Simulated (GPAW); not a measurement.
# Core-hole calculation of the P K edge in CaMn2P2 (P-3m1), part 2 of 2

What does one-electron theory with a core hole give for the P K edge of CaMn2P2 (P-3m1)?

GPAW 26.7.0; X-ray absorption from dipole matrix elements to empty bands, plane-wave PAW LDA.

So far. Step 5 (Spectrum with XCH, P atom 4): Main maxima below 24 eV (height): 1.3 eV (1.19), 5.0 eV (1.32), 7.7 eV (1.62) and 16.2 eV (0.97).  Step 5 (Spectrum with XCH, P atom 4): The total-energy difference is 2130.57 eV.

### Step 6. Spectrum with FCH, P atom 4

The holes are 6.6 Å apart. In GPAW the data set carries the hole's charge, so charge=0 means a charged cell and charge=-1 a neutral one. The excited electron is left out and a uniform background balances the charge. After the field has converged, empty bands are computed with the density fixed and the dipole matrix elements are summed.

Changed against the first core-hole run: core hole to FCH.

xas.py reads:

```python
import numpy as np
from ase import Atoms
from ase.parallel import parprint, paropen
from gpaw import GPAW, PW, FermiDirac, Mixer, MixerDif, setup_paths
from gpaw.test import gen
setup_paths.insert(0, '.')
gen('P', name='fch1s', xcname='LDA', corehole=(1, 0, 1), write_xml=True)
from gpaw.mpi import world
world.barrier()

atoms = Atoms('Mn6Ca3P6',
    cell=[[5.69183209, 3.28618079, 0],
     [5.69183209, -3.28618079, 0],
     [0, 0, -6.781744]],
    scaled_positions=[[0.33333333, 0, 0.61665],
     [0.66666667, 0.33333333, 0.61665],
     [0, 0.66666667, 0.61665],
     [0.33333333, 0.66666667, 0.38335],
     [0.66666667, 0, 0.38335],
     [0, 0.33333333, 0.38335],
     [0, 0, 0],
     [0.33333333, 0.33333333, 0],
     [0.66666667, 0.66666667, 0],
     [0.33333333, 0.66666667, 0.718005],
     [0.66666667, 0, 0.718005],
     [0, 0.33333333, 0.718005],
     [0.33333333, 0, 0.281995],
     [0.66666667, 0.33333333, 0.281995],
     [0, 0.66666667, 0.281995]],
    magmoms=[4.0, 4.0, 4.0, 4.0, 4.0, 4.0, 0.0, 0.0, 0.0, 0.0, 0.0, 0.0, 0.0, 0.0, 0.0],
    pbc=True)
atoms.calc = calc = GPAW(legacy_gpaw=True, mode=PW(430), xc='LDA', setups={9: 'fch1s'},
    kpts={'size': (3, 3, 3), 'gamma': True}, occupations=FermiDirac(0.1),
    charge=0, mixer=MixerDif(0.05, 8, 50), maxiter=150,
    convergence={'density': 0.0001}, txt='scf.txt')
energy = atoms.get_potential_energy() + calc.get_reference_energy()
ef = calc.get_fermi_level()
out = dict(energy=energy, fermi=ef, forces=atoms.get_forces().tolist(), magmoms=atoms.get_magnetic_moments().tolist())
parprint(f'all-electron energy {energy:.4f} eV, Fermi level {ef:.4f} eV')
ev = np.array([[calc.get_eigenvalues(k, s) for k in range(len(calc.get_ibz_k_points()))] for s in range(calc.get_number_of_spins())])
out['homo'], out['lumo'], out['counts'] = ev[ev < ef].max(), ev[ev > ef].min(), sorted(set((ev < ef).sum((0, 2)).tolist()))
out['filled'] = (ev[:, 0] < ef).sum(1).tolist()

from ase.units import Ha
from gpaw.xas import dipole_matrix_elements
nb = int(calc.get_number_of_electrons() / 2) + 183
top, nb = nb, nb + 8 + nb // 12
nscf = calc.fixed_density(kpts={'size': (4, 4, 3), 'gamma': True}, nbands=nb,
    convergence={'bands': top, 'eigenstates': 1e-5}, maxiter=60, txt='nscf.txt')
cell = atoms.cell.array
ops = [cell.T @ U.T @ np.linalg.inv(cell.T) for U in nscf.wfs.kd.symmetry.op_scc]
E = np.arange(-6, 34, 0.1)
fwhm = np.interp(E, [4, 25], [0.9, 3.5])
Y, X, zero, highest = 0, 0, 1e9, 1e9
for spin in range(nscf.get_number_of_spins()):
    wfs = nscf.wfs
    A = dipole_matrix_elements(wfs.setups[9])
    eps = np.zeros((wfs.kd.nibzkpts, nb))
    d = np.zeros((3, A.shape[1], wfs.kd.nibzkpts, nb), complex)
    for kpt in wfs.kpt_u:
        if kpt.s == spin and 9 in kpt.P_ani:
            eps[kpt.k] = kpt.eps_n * Ha
            d[:, :, kpt.k] = (kpt.weight * wfs.nspins / 2) ** 0.5 * np.inner(A, kpt.P_ani[9])
    world.sum(eps)
    world.sum(d)
    T = np.einsum('amkn,bmkn->abkn', d, d.conj()).real
    T = sum(np.einsum('ai,ijkn,bj->abkn', R, T, R) for R in ops) / len(ops)
    empty = eps > ef
    zero, highest = min(zero, eps[empty].min()), min(highest, eps[:, top - 1].min())
    lines = [(eps, T, empty)] if spin == 0 else lines + [(eps, T, empty)]
for eps, T, empty in lines:
    f = np.einsum('aakn->akn', T).reshape(3, -1)
    x = eps.ravel() - zero
    w = np.interp(x, E, fwhm) / 2.35482
    g = np.exp(-0.5 * ((E[:, None] - x) / w) ** 2) / (w * (2 * np.pi) ** 0.5)
    Y = Y + (f * empty.ravel()) @ g.T
    X = X + (f * ~empty.ravel()) @ g.T
out.update(E=E.round(2).tolist(), xas=Y.tolist(), xes=X.tolist(), zero=zero, valid=highest - zero, nk=len(eps), nb=nb)
for i in range(0, len(E), 10):
    parprint(f'{E[i]:7.2f}', *(f'{v:10.3e}' for v in Y[:, i]))
import json
with paropen('out.json', 'w') as f:
    json.dump(out, f)
```

The run is started by

```console
$ OMP_NUM_THREADS=1 mpirun -n 4 gpaw python xas.py
```

Wall time 8.1 min (4 MPI ranks of Arm Neoverse V2, shared host); peak memory 0.86 GiB; 32 min of CPU time.

| E (eV) | first run | this run |
| --- | --- | --- |
| -2.0 | 0.00 | 0.00 |
| -1.0 | 0.00 | 0.00 |
| 0.0 | 0.34 | 0.34 |
| 1.0 | 1.12 | 1.13 |
| 2.0 | 0.90 | 0.96 |
| 3.0 | 0.89 | 0.81 |
| 4.0 | 1.11 | 1.07 |
| 5.0 | 1.32 | 1.28 |
| 6.0 | 0.89 | 0.95 |
| 7.0 | 1.37 | 1.27 |
| 8.0 | 1.59 | 1.62 |
| 9.0 | 1.31 | 1.36 |
| 10.0 | 1.08 | 1.12 |
| 11.0 | 0.87 | 0.89 |
| 12.0 | 0.85 | 0.85 |
| 13.0 | 0.73 | 0.76 |
| 14.0 | 0.72 | 0.71 |
| 15.0 | 0.88 | 0.85 |
| 16.0 | 0.97 | 0.96 |
| 17.0 | 0.94 | 0.95 |
| 18.0 | 0.88 | 0.89 |
| 19.0 | 0.83 | 0.84 |
| 20.0 | 0.79 | 0.79 |
| 21.0 | 0.76 | 0.76 |
| 22.0 | 0.77 | 0.76 |
| 23.0 | 0.77 | 0.77 |
| 24.0 | 0.75 | 0.75 |
| 25.0 | 0.73 | 0.74 |
| 26.0 | 0.73 | 0.73 |
| 27.0 | 0.76 | 0.75 |
| 28.0 | 0.82 | 0.81 |
| 29.0 | 0.88 | 0.88 |
| 30.0 | 0.93 | 0.93 |
| 31.0 | 0.96 | 0.96 |
| 32.0 | 0.94 | 0.95 |

The scaled spectrum changes by 4 % r.m.s. The highest intensity below 16 eV goes from 7.7 eV (1.62) to 7.9 eV (1.62).

The photon energy of the zero moves by -0.07 eV.

### Step 7. With and without the hole

Both curves are counted from their own zero, so only the shift of weight within the empty states shows.

| E (eV) | no hole | XCH |
| --- | --- | --- |
| -2.0 | 0.00 | 0.00 |
| -1.0 | 0.00 | 0.00 |
| 0.0 | 0.36 | 0.34 |
| 1.0 | 0.88 | 1.12 |
| 2.0 | 1.01 | 0.90 |
| 3.0 | 0.75 | 0.89 |
| 4.0 | 0.90 | 1.11 |
| 5.0 | 1.03 | 1.32 |
| 6.0 | 0.96 | 0.89 |
| 7.0 | 1.03 | 1.37 |
| 8.0 | 1.27 | 1.59 |
| 9.0 | 1.40 | 1.31 |
| 10.0 | 1.54 | 1.08 |
| 11.0 | 1.15 | 0.87 |
| 12.0 | 0.88 | 0.85 |
| 13.0 | 0.90 | 0.73 |
| 14.0 | 0.84 | 0.72 |
| 15.0 | 0.85 | 0.88 |
| 16.0 | 0.93 | 0.97 |
| 17.0 | 0.96 | 0.94 |
| 18.0 | 0.99 | 0.88 |
| 19.0 | 0.98 | 0.83 |
| 20.0 | 0.87 | 0.79 |
| 21.0 | 0.78 | 0.76 |
| 22.0 | 0.78 | 0.77 |
| 23.0 | 0.82 | 0.77 |
| 24.0 | 0.81 | 0.75 |
| 25.0 | 0.78 | 0.73 |
| 26.0 | 0.74 | 0.73 |
| 27.0 | 0.72 | 0.76 |
| 28.0 | 0.74 | 0.82 |
| 29.0 | 0.81 | 0.88 |
| 30.0 | 0.88 | 0.93 |
| 31.0 | 0.96 | 0.96 |
| 32.0 | 0.99 | 0.94 |

With each curve scaled to its own mean, the area from −2 to 6 eV with the hole is 6.2 against 5.5, and the centre of weight from −1 to 20 eV moves by -0.5 eV (first and strongest maxima below 20 eV: 1.6 eV (1.12), 5.5 eV (1.13) and 9.9 eV (1.54) without the hole, 1.3 eV (1.19), 5.0 eV (1.32) and 7.7 eV (1.62) with it); the shape changes all the same, by 18 % r.m.s.

### Step 8. Outcome

```yaml
absorber_and_edge: P K, atom 4 of the ground-state input (counted from 1)
surroundings: 1 Mn at 2.27 Å and 3 Mn at 2.30 Å (4-fold, site symmetry 3m)
highest_intensity_below_16_ev: 7.7 eV above the zero, height 1.62
photon_energy_of_the_zero_spin_polarised_hole_raw: 2130.6 eV (LDA puts this hole about 8 eV below PBE, itself good to a few eV)
```

In words: The P K edge of atom 4, with 1 Mn at 2.27 Å and 3 Mn at 2.30 Å (4-fold, site symmetry 3m), has its highest intensity of the first 16 eV at 7.7 eV above the zero, near 2138 eV in photon energy (LDA puts this hole about 8 eV below PBE, itself good to a few eV), 1.6 times the mean level of the first 20 eV (Gaussian full width 0.9 eV up to 4 eV, rising linearly to 3.5 eV at 25 eV). With each curve scaled to its own mean, the area from −2 to 6 eV with the hole is 6.2 against 5.5, and the centre of weight from −1 to 20 eV moves by -0.5 eV (first and strongest maxima below 20 eV: 1.6 eV (1.12), 5.5 eV (1.13) and 9.9 eV (1.54) without the hole, 1.3 eV (1.19), 5.0 eV (1.32) and 7.7 eV (1.62) with it); the shape changes all the same, by 18 % r.m.s. Changing the core hole to FCH alters the shape by 4 % r.m.s., so the result is insensitive to this choice. At the P K edge of atom 4 polarisation matters most near 3.3 eV, where the curves differ by 0.7 on this scale. The hole lies in one spin channel, while the script sums the empty states of both and takes the lower zero; where the two channels are split, this blurs and shifts the curve. The spins start ferromagnetically in a simple order, which needn't be the measured one; gap and edge can depend on it. The mesh is coarse (0.31 Å⁻¹ between points), so small maxima may be mesh ripples. Lifetime broadening is put in by hand, and intensities beyond about 20 eV depend on it and on the partial waves; weight that the partial waves miss at high energy is lost. The structure is a computed Materials Project entry and may be a hypothetical form.

[Logs are printed without paths, hosts, clocks, repeated set-up lines and the standing remarks that a program may print on its own settings, such as how far it seeks lower states.]

[Hosts, paths, dates, database ids (printed as entryN), source tags and the programs' standing remarks are cut or masked in the printed files.]

[Lists of maxima count a maximum above −3 eV only where it reaches 4 % of the highest in the window and stands out from its surroundings by 2 % of it (1.5 % where it reaches 55 %); shoulders and weaker maxima are passed over, and of the rest the first, up to two pre-edge ones and the few strongest are named.]
